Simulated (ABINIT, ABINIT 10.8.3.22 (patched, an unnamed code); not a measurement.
# Quasiparticle gap of BaO (Fm-3m) in ABINIT

Wanted: ground state, empty states, screening and self-energy for BaO (Fm-3m).

Main program and level: ABINIT 10.8.3.22 (patched build); LDA and many-body steps on it, plane waves.

The database entry behind the starting cell differs from later determinations by our own check (about 0.7 % short), so it need not match the best structure at ambient conditions.

## 1. The structure

The structure is cubic, space group Fm-3m (No. 225). The conventional cell has a = 5.500 Å, b = 5.500 Å, c = 5.500 Å, α = 90.00°, β = 90.00°, γ = 90.00°. Ba has 6 O at 2.75 Å nearest. Nearest to O lie 6 Ba at 2.75 Å. Farther neighbours and most contacts between anions are not listed.

The cell and positions come from the Crystallography Open Database and are kept as given unless a step says otherwise. Spin-orbit coupling is left out unless a step names it.

## 2. Ground state

This step: ABINIT 10.8.3.22 (patched build); DFT, LDA, plane waves, norm-conserving pseudopotentials.

The ground-state density comes first.

File run.abi:

```
acell 3*1.0 Angstrom
rprim 
  -0.000000000000 2.750000000000 2.750000000000
  2.750000000000 -0.000000000000 2.750000000000
  2.750000000000 2.750000000000 -0.000000000000
ntypat 2
znucl 56 8
natom 2
typat 1 2
xred 
  0.000000000000 0.000000000000 0.000000000000
  0.500000000000 0.500000000000 0.500000000000
pp_dirpath "pseudos"
pseudos "Ba.upf, O.upf"
ecut 36
ngkpt 6 6 6
nshiftk 1
shiftk 0 0 0
kptopt 1
chksymbreak 0
nband 13
occopt 1
tolvrs 1e-10
nstep 60
prtwf 0
optforces 0
optstress 0
indata_prefix "in"
outdata_prefix "out"
tmpdata_prefix "tmp"
```

Run with:

```console
abinit run.abi > log
```

Numbers of over 12 decimals in the logs are rounded to 6 here.

The log of the run:

```text
.Version 10.8.3.22 of ABINIT. v10.8.2 released Aug 2026.

 Symmetries : space group Fm -3 m (#225); Bravais cF (face-center cubic)
================================================================================
 Values of the parameters that define the memory need of the present run
     intxc =       0    ionmov =       0      iscf =       7    lmnmax =       6
     lnmax =       6     mgfft =      40  mpssoang =       3    mqgrid =    3001
     natom =       2  nloc_mem =       1    nspden =       1   nspinor =       1
    nsppol =       1      nsym =      48    n1xccc =    2501    ntypat =       2
    occopt =       1   xclevel =       1
-    mband =          13        mffmem =           1         mkmem =          16
       mpw =        2909          nfft =       64000          nkpt =          16
================================================================================
  Rough estimation (10% accuracy) of disk space for files :
================================================================================

--------------------------------------------------------------------------------
------------- Echo of variables that govern the present computation ------------
--------------------------------------------------------------------------------
 -outvars: echo values of preprocessed input variables --------
            acell      1.8897261259E+00  1.8897261259E+00  1.8897261259E+00 Bohr

      chksymbreak           0
             ecut      3.60000000E+01 Hartree
-          fftalg         112

              ixc       -1012
              kpt      0.00000000E+00  0.00000000E+00  0.00000000E+00
                       1.66666667E-01  0.00000000E+00  0.00000000E+00
                       3.33333333E-01  0.00000000E+00  0.00000000E+00
                       5.00000000E-01  0.00000000E+00  0.00000000E+00
                       1.66666667E-01  1.66666667E-01  0.00000000E+00
                       3.33333333E-01  1.66666667E-01  0.00000000E+00
                       5.00000000E-01  1.66666667E-01  0.00000000E+00
                      -3.33333333E-01  1.66666667E-01  0.00000000E+00
                      -1.66666667E-01  1.66666667E-01  0.00000000E+00
   [... 5 further rows ...]
                      -3.33333333E-01  3.33333333E-01  1.66666667E-01
                      -3.33333333E-01  5.00000000E-01  1.66666667E-01
         kptrlatt        6    0    0      0    6    0      0    0    6
          kptrlen      4.40958592E+01
P           mkmem          16
            natom           2
            nband          13
            ngfft          40      40      40
             nkpt          16
            nstep          60
             nsym          48
           ntypat           2
              occ      2.000000  2.000000  2.000000  2.000000  2.000000  2.000000
                       2.000000  2.000000  0.000000  0.000000  0.000000  0.000000
                       0.000000
        optforces           0
        optstress           0
            prtwf           0
            rprim     -0.0000000000E+00  2.7500000000E+00  2.7500000000E+00
[...]
spgroup         225

           tolvrs      1.00000000E-10

             xred      0.0000000000E+00  0.0000000000E+00  0.0000000000E+00
[...]
znucl       56.00000    8.00000

================================================================================

 chkinp: Checking input parameters for consistency.

================================================================================
== DATASET  1 ==================================================================
-   mpi_nproc: 1, omp_nthreads: -1 (-1 if OMP is not activated)

--- !DatasetInfo
iteration_state: {dtset: 1, }
dimensions: {natom: 2, nkpt: 16, mband: 13, nsppol: 1, nspinor: 1, nspden: 1, mpw: 2909, }
cutoff_energies: {ecut:  36.0, pawecutdg:  -1.0, }
electrons: {nelect:   1.60000000E+01, charge:   0.00000000E+00, occopt:   1.00000000E+00, tsmear:   1.00000000E-02, }

 Real(R)+Recip(G) space primitive vectors, cartesian coordinates (Bohr,Bohr^-1):
 R(1)=  0.0000000  5.1967468  5.1967468  G(1)= -0.0962140  0.0962140  0.0962140
 R(2)=  5.1967468  0.0000000  5.1967468  G(2)=  0.0962140 -0.0962140  0.0962140
 R(3)=  5.1967468  5.1967468  0.0000000  G(3)=  0.0962140  0.0962140 -0.0962140
 Unit cell volume ucvol=  2.8068854E+02 bohr^3
 Angles (23,13,12)=  6.00000000E+01  6.00000000E+01  6.00000000E+01 degrees

 getcut: wavevector=  0.0000  0.0000  0.0000  ngfft=  40  40  40
         ecut(hartree)=     36.000   => boxcut(ratio)=   2.01510

--- Pseudopotential description ------------------------------------------------
- Ba Generated using ONCVPSP code by D. R. Hamann
- 56.00000  10.00000  180309                  znucl, zion, pspdat
12 -1012 2 -1 1912                            pspcod,pspxc,lmax,lloc,mmax
     nproj     2     2     2
  pspatm : epsatm=   25.95172157
         --- l  ekb(1:nproj) -->
[...]
pspatm: atomic psp has been read  and splines computed

- O Generated using ONCVPSP code by D. R. Hamann
-  8.00000   6.00000  201201                  znucl, zion, pspdat
12 -1012 2 -1 926                             pspcod,pspxc,lmax,lloc,mmax
     nproj     2     2     1
  pspatm : epsatm=    6.27558587
         --- l  ekb(1:nproj) -->
[...]
1   -4.798959   -1.172522
             2   -1.033686
 pspatm: atomic psp has been read  and splines computed

   5.15636919E+02                                ecore*ucvol(ha*bohr**3)
--------------------------------------------------------------------------------

_setup2: Arith. and geom. avg. npw (full set) are    2900.005    2899.988

================================================================================

--- !BeginCycle
iteration_state: {dtset: 1, }
solver: {iscf: 7, nstep: 60, nline: 4, wfoptalg: 0, }
tolerances: {tolvrs: 1.00E-10, }

     iter   Etot(hartree)      deltaE(h)  residm     vres2
 ETOT  1  -44.552317118835    -4.455E+01 6.892E-02 1.083E+03
 ETOT  2  -43.871688508276     6.806E-01 6.182E-03 3.543E+03
 ETOT  3  -44.750051378876    -8.784E-01 1.753E-02 1.521E+02
 ETOT  4  -44.785994814299    -3.594E-02 3.965E-03 3.769E+00
 ETOT  5  -44.787074140366    -1.079E-03 2.748E-03 6.982E-02
 ETOT  6  -44.787072792816     1.348E-06 2.815E-03 7.621E-02
 ETOT  7  -44.787084689086    -1.190E-05 3.617E-04 5.049E-04
 ETOT  8  -44.787084863859    -1.748E-07 2.068E-04 1.613E-05
 ETOT  9  -44.787084870836    -6.977E-09 6.226E-05 8.412E-07
 ETOT 10  -44.787084870997    -1.615E-10 7.589E-05 1.443E-09
 ETOT 11  -44.787084870997     2.842E-14 2.489E-05 3.318E-11

 At SCF step   11       vres2   =  3.32E-11 < tolvrs=  1.00E-10 =>converged.

--- !ResultsGS
iteration_state: {dtset: 1, }
comment   : Summary of ground state results
lattice_vectors:
- [ -0.0000000,   5.1967468,   5.1967468, ]
- [  5.1967468,  -0.0000000,   5.1967468, ]
- [  5.1967468,   5.1967468,  -0.0000000, ]
lattice_lengths: [   7.34931,    7.34931,    7.34931, ]
lattice_angles: [ 60.000,  60.000,  60.000, ] # degrees, (23, 13, 12)
lattice_volume:   2.8068854E+02
convergence: {deltae:  2.842E-14, res2:  3.318E-11, residm:  2.489E-05, diffor:  0.000E+00, }
etotal    :  -4.47870849E+01
entropy   :   0.00000000E+00
fermie    :   2.00147958E-01
cartesian_stress_tensor: null
pressure_GPa: null
xred      :
- [  0.0000E+00,   0.0000E+00,   0.0000E+00, Ba]
- [  5.0000E-01,   5.0000E-01,   5.0000E-01,  O]
cartesian_forces: null
force_length_stats: {min: null, max: null, mean: null, }

 Integrated electronic density in atomic spheres:
 ------------------------------------------------
 Atom  Sphere_radius  Integrated_density
    1        2.00000          5.29230545
    2        2.00000          6.04689360
================================================================================

 ----iterations are completed or convergence reached----

 Mean square residual over all n,k,spin=   13.592E-08; max=  24.892E-06
 reduced coordinates (array xred) for    2 atoms
       0.000000000000      0.000000000000      0.000000000000
       0.500000000000      0.500000000000      0.500000000000
 rms dE/dt=  0.0000E+00; max dE/dt=  0.0000E+00; dE/dt below (all hartree)
    1       0.000000000000      0.000000000000      0.000000000000
    2       0.000000000000      0.000000000000      0.000000000000

 cartesian coordinates (angstrom) at end:
    1      0.000000     0.000000     0.000000
    2      2.750000     2.750000     2.750000
 length scales=  1.889726125908  1.889726125908  1.889726125908 bohr
              =  1.000000000000  1.000000000000  1.000000000000 angstroms
 prteigrs : about to open file out_EIG
 Fermi (or HOMO) energy (hartree) =   0.20015   Average Vxc (hartree)=  -0.38291
 Eigenvalues (hartree) for nkpt=  16  k points:
 kpt#   1, nband= 13, wtk=  0.00463, kpt=  0.0000  0.0000  0.0000 (reduced coord)
  -0.74914   -0.34096   -0.17546   -0.17546   -0.17546    0.18349    0.18349    0.18349
   0.32599    0.37068    0.37068    0.37068    0.45780
 prteigrs : prtvol=0 or 1, do not print more k-points.

--- !EnergyTerms
iteration_state     : {dtset: 1, }
comment             : Components of total free energy in Hartree
kinetic             :  1.75390228265092E+01
hartree             :  7.07563962521151E+00
xc                  : -1.08359486468417E+01
Ewald energy        : -3.62875665574323E+01
psp_core            :  1.83704301511493E+00
local_psp           : -2.50300405908416E+01
non_local_psp       :  9.14765457282555E-01
total_energy        : -4.47870848709973E+01
total_energy_eV     : -1.21871866525624E+03
band_energy         : -2.36862249590954E+00

== END DATASET(S) ==============================================================
================================================================================

 -outvars: echo values of variables after computation  --------
           etotal     -4.4787084871E+01
            nband          13
             nkpt          16
          spgroup         225
 [... the other variables as echoed above ...]

 Calculation completed.
```

Wall time 19 s (1 MPI rank of Arm Neoverse V1, shared host); peak memory 0.07 GiB.

Numbers from this step:

```yaml
total_energy: -1218.7187 eV
gap: 1.801 eV
k_of_the_valence_top: 0.5, 0.5, 0
k_of_the_conduction_bottom: 0.5, 0.5, 0
least_direct_gap: 1.801 eV
```

The gap is direct, at (0.500, 0.500, 0.000).

[end of part 1 of 3]

[Paths, hosts, dates, memory and timing lines, banners, echoed tables and standing remarks are left out of the program output.]

[Logs are printed without paths, hosts, clocks, repeated set-up lines and the standing remarks that a program may print on its own settings, such as how far it seeks lower states.]

[Runs of the session that timed out or met a known fault of the program may be left out.]

[Hosts, paths, dates, database ids (printed as entryN), source tags and the programs' standing remarks are cut or masked in the printed files.]

[G0W0 gaps are taken among the corrected bands and points alone; a level outside them can change the order at an edge.]

[Where the unnamed code stands beside ABINIT at settings called matched, ABINIT's density can come from a denser mesh and the files from another edition; pairs whose starting gaps differed by over 0.03 eV were left out, so agreement reads better than it is.]
